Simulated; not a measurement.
# Ag (Fm-3m) as a conductor: channels at the Fermi level, part 2 of 2

Wanted: the ballistic conductance of Ag (Fm-3m) along low-index directions, as a figure of merit for narrow wires.

unnamed code; plane-wave DFT, PBE, fully relativistic PAW files, spin-orbit coupling; ballistic transport by layer matching (Landauer), zero bias.

So far, lead conductance per cell (G₀): step 3 (current along the normal of (100)) 0.915.

### 5. Current along the normal of (111)

The cell is set up so that its first two vectors span the (111) plane. A perfect crystal passes every channel, so the count of right-moving states at the Fermi level is the result.

System of this step: Ag. Symmetry: Fm-3m, No. 225, cubic system. Conventional cell: a = 4.085 Å, b = 4.085 Å, c = 4.085 Å, α = 90.00°, β = 90.00°, γ = 90.00°. Nearest to Ag lie 12 Ag at 2.89 Å. built on the (1 1 1) plane.

The input, input.yaml:

```yaml
crystal:
  lattice:
    - [2.8888847545, 0.0, 0.0]
    - [-1.4444423773, 2.501847586, 0.0]
    - [0.0, 0.0, 7.0762935743]
  atoms:
    - { symbol: Ag, position: [0.0, 0.0, 0.0] }
    - { symbol: Ag, position: [0.3333333333, 0.6666666667, 0.3333333333] }
    - { symbol: Ag, position: [0.6666666667, 0.3333333333, 0.6666666667] }
hamiltonian:
  xc: pbe
  pseudopotentials: { kind: paw_fr }
scf:
  occupations: { method: fermi_dirac, width: 0.1 }
magnetization:
  noncollinear: true
  spin_orbit: true
kpoints:
  mp_grid: { grid: [16, 16, 6] }
output:
  transmission:
    leads: [[0, 0]]
    kmesh: [28, 28]
    e_range: [-0.27, 0.27]
    de: 0.036
```

The run is started by

```sh
$ dft run input.yaml --threads 2 --pin off --max-ram 4096MiB --backend cpu --events-out ev --progress --plain --runs-dir out
```

Wall time 9.9 min (2 threads of Arm Neoverse N1, shared host); peak memory 0.95 GiB; 14 min of CPU time.

Numbers from this step:

```
free energy                                : -22778.7001 eV
energy at zero smearing                    : -22778.6876 eV
Fermi energy                               : 17.40 eV
cell area                                  : 7.228 Å²
ballistic conductance of the lead          : 8.45e14 S/m²
estimated errors of the lead's conductance : 0, 4, 0.2 % (band edges, k-mesh, distance from neutral)
lead conductance per cell                  : 0.7880 G₀
```

Both spins together. Open channels, zone mean, lead against energy, zero at the Fermi level:

```csv
energy (eV),"open channels, zone mean, lead"
-0.270,1.58
-0.234,1.58
-0.198,1.58
-0.162,1.58
-0.126,1.58
-0.090,1.58
-0.054,1.58
-0.018,1.58
0.018,1.57
0.054,1.57
0.090,1.57
0.126,1.57
0.162,1.63
0.198,1.69
0.234,1.72
0.270,1.72
```

Open channels over k1 and k2. At -0.0180 eV from the Fermi level (the log's summary may quote the solved energy on the other side of it), spin spinor.

Ten even steps from '0' (0.00) to '9' (2.00), each cell a mean:
```
9999999999999999900000000007
9999999999999999940000000000
9999999999999999996000000000
9999999999999999999800000000
9999999999999999999992000000
9999999999999999999999500000
9999999999999999999999970000
9999999999999999999999999100
9999999999999699999999999933
9999999999994044999999999999
9999999999997000999999999999
9999999999999220299999999999
9559999999999994999999999999
9003999999999999999999999999
9000199999999999999999999999
9000007999999999999999999999
9000000599999999999999999999
9000000029999999999999999999
9000000000899999999999999999
9000000000069999999999999999
9500000000009999999999999999
9977777777779999999999999999
```
Columns: k1 (b1) from -0.5 to 0.464; rows upwards: k2 (b2) from -0.5 to 0.464.

Spin spinor, k parallel (0, 0); listed up to 1.5 Å⁻¹. Im kz of the slowest decaying states against energy, zero at the Fermi level:

```csv
energy (eV),decay 1 (Å⁻¹),decay 2 (Å⁻¹),decay 3 (Å⁻¹),decay 4 (Å⁻¹)
-0.270,0.0715,0.799,0.810,1.01
-0.234,0.0779,0.802,0.812,1.01
-0.198,0.0837,0.805,0.815,1.01
-0.162,0.0890,0.808,0.818,1.01
-0.126,0.0939,0.811,0.821,1.01
-0.090,0.0984,0.814,0.823,1.01
-0.054,0.103,0.817,0.826,1.01
-0.018,0.107,0.819,0.828,1.01
0.018,0.110,0.822,0.831,1.01
0.054,0.114,0.825,0.833,1.02
0.090,0.117,0.828,0.836,1.02
0.126,0.120,0.830,0.838,1.02
0.162,0.123,0.833,0.841,1.02
0.198,0.126,0.835,0.843,1.02
0.234,0.129,0.838,0.845,1.02
0.270,0.131,0.840,0.848,1.02
```

Slowest decay crystal 0 over k1 and k2. At -0.0180 eV from the Fermi level (the log's summary may quote the solved energy on the other side of it), spin spinor.

Values, 12 rows by 16 columns, each cell a mean:
```
0.000 0.000 0.000 0.000 0.000 0.000 0.000 0.000 0.000 0.038 0.239 0.382 0.479 0.456 0.355 0.169
0.000 0.000 0.000 0.000 0.000 0.000 0.000 0.000 0.000 0.000 0.069 0.351 0.636 0.703 0.611 0.359
0.000 0.000 0.000 0.000 0.000 0.000 0.000 0.000 0.000 0.000 0.000 0.023 0.335 0.631 0.650 0.427
0.000 0.000 0.000 0.000 0.000 0.000 0.000 0.000 0.000 0.000 0.000 0.000 0.000 0.160 0.404 0.337
0.000 0.000 0.000 0.000 0.000 0.000 0.000 0.008 0.000 0.000 0.000 0.000 0.000 0.000 0.059 0.142
0.000 0.000 0.000 0.000 0.000 0.000 0.003 0.058 0.075 0.009 0.000 0.000 0.000 0.000 0.000 0.000
0.009 0.016 0.000 0.000 0.000 0.000 0.000 0.012 0.049 0.021 0.000 0.000 0.000 0.000 0.000 0.000
0.092 0.264 0.104 0.000 0.000 0.000 0.000 0.000 0.000 0.000 0.000 0.000 0.000 0.000 0.000 0.000
0.118 0.493 0.500 0.226 0.000 0.000 0.000 0.000 0.000 0.000 0.000 0.000 0.000 0.000 0.000 0.000
0.118 0.582 0.698 0.697 0.341 0.048 0.000 0.000 0.000 0.000 0.000 0.000 0.000 0.000 0.000 0.000
0.092 0.414 0.585 0.678 0.561 0.339 0.079 0.000 0.000 0.000 0.000 0.000 0.000 0.000 0.000 0.000
0.009 0.111 0.178 0.211 0.197 0.166 0.091 0.000 0.000 0.000 0.000 0.000 0.000 0.000 0.000 0.000
```
Columns: k1 (b1) from -0.5 to 0.464; rows upwards: k2 (b2) from -0.5 to 0.464.

The ballistic conductance of the lead is 8.4e14 S/m², 6.4 % under the 9.0e14 S/m² of the last finished run, no more than the error estimates, leads' steps apart, of 4.7 and 4 % together.

### 6. Current along the normal of (100), with changed settings

A repeat with a deliberate mistake in the input, to see how the program answers it.

This step: plane-wave DFT, PBE, fully relativistic PAW files, spin-orbit coupling; ballistic transport by layer matching (Landauer), zero bias; changed: crystal.lattice = "Lattice", scf.max_iter = 75.

System of this step: Ag. It takes space group Fm-3m (No. 225, cubic). Conventional cell: a = 4.085 Å, b = 4.085 Å, c = 4.085 Å, α = 90.00°, β = 90.00°, γ = 90.00°. Nearest to Ag lie 12 Ag at 2.89 Å. built on the (1 0 0) plane.

input.yaml, the sections that differ from step 5:

```yaml
crystal:
  Lattice:
    - [2.8888847545, 0.0, 0.0]
    - [0.0, 2.8888847545, 0.0]
    - [0.0, 0.0, 4.0855]
  atoms:
    - { symbol: Ag, position: [0.0, 0.0, 0.0] }
    - { symbol: Ag, position: [0.5, 0.5, 0.5] }
scf:
  occupations: { method: fermi_dirac, width: 0.1 }
  max_iter: 75
kpoints:
  mp_grid: { grid: [14, 14, 10] }
output:
  transmission:
    leads: [[0, 0]]
    kmesh: [26, 26]
    e_range: [-0.27, 0.27]
    de: 0.036
# hamiltonian, magnetization: as in step 5
```

It took 0.03 s on 2 threads; peak memory 0.018 GiB.

The program refused the input before any cycle.

The program's message: “Error: YAML parse error: error: line 2 column 3: unknown field `Lattice`, expected one of checkpoint, saddle_side, structure_sha256, lattice, periodic, space_group, setting, atoms, reduce_to_primitive …”

A key was misspelt on purpose.

### 7. Current along the normal of (100), with changed settings (run 2)

A repeat with other settings, which the program refuses.

This step: plane-wave DFT, PBE, fully relativistic PAW files, spin-orbit coupling; ballistic transport by layer matching (Landauer), zero bias; changed: accuracy = "low", crystal.symmetry = {"detect": false}, scf.algorithm = "direct_min".

input.yaml, the sections that differ from step 6:

```yaml
crystal:
  lattice:
    - [2.8888847545, 0.0, 0.0]
    - [0.0, 2.8888847545, 0.0]
    - [0.0, 0.0, 4.0855]
  atoms:
    - { symbol: Ag, position: [0.0, 0.0, 0.0] }
    - { symbol: Ag, position: [0.5, 0.5, 0.5] }
  symmetry: { detect: false }
scf:
  occupations: { method: fermi_dirac, width: 0.1 }
  algorithm: direct_min
accuracy: low
# hamiltonian, magnetization, kpoints, output: as in step 6
```

Wall time 0.99 s (2 threads); peak memory 0.32 GiB.

The input was rejected at the start.

The program's message: “Error: memory limit exceeded: the `scf loop` phase needs 17.63 GiB against the run's memory maximum of 4.00 GiB; largest carriers: free-energy minimisation 15.24 GiB, wavefunctions 1.79 GiB, unmodelle …”

### 8. Outcome

```json
{"Sharvin conductance along the normal of (100)": "8.5e14 S/m²", "Sharvin conductance along the normal of (110)": "9.0e14 S/m²", "Sharvin conductance along the normal of (111)": "8.4e14 S/m²"}
```

Ag (Fm-3m) conducts ballistically at 0.84 to 0.90×10¹⁵ S/m², near copper's free-electron value, G0 k_F²/4π = 1.14×10¹⁵ S/m² for k_F = 1.36 Å⁻¹. The mean over these directions is 0.87×10¹⁵ S/m²; for a spherical Fermi surface 3/(4 G/A) would give ρλ = 8.7×10⁻¹⁶ Ω m², and narrow wires want a small ρλ. The best direction conducts 6.8 % more than the worst; with an error estimate of up to 4.8 % on each value, that isn't resolved. A ballistic conductance counts channels; it says nothing of how often electrons scatter.

[Logs are printed without paths, hosts, clocks, repeated set-up lines and the standing remarks that a program may print on its own settings, such as how far it seeks lower states.]

[Hosts, paths, dates, database ids (printed as entryN), source tags and the programs' standing remarks are cut or masked in the printed files.]
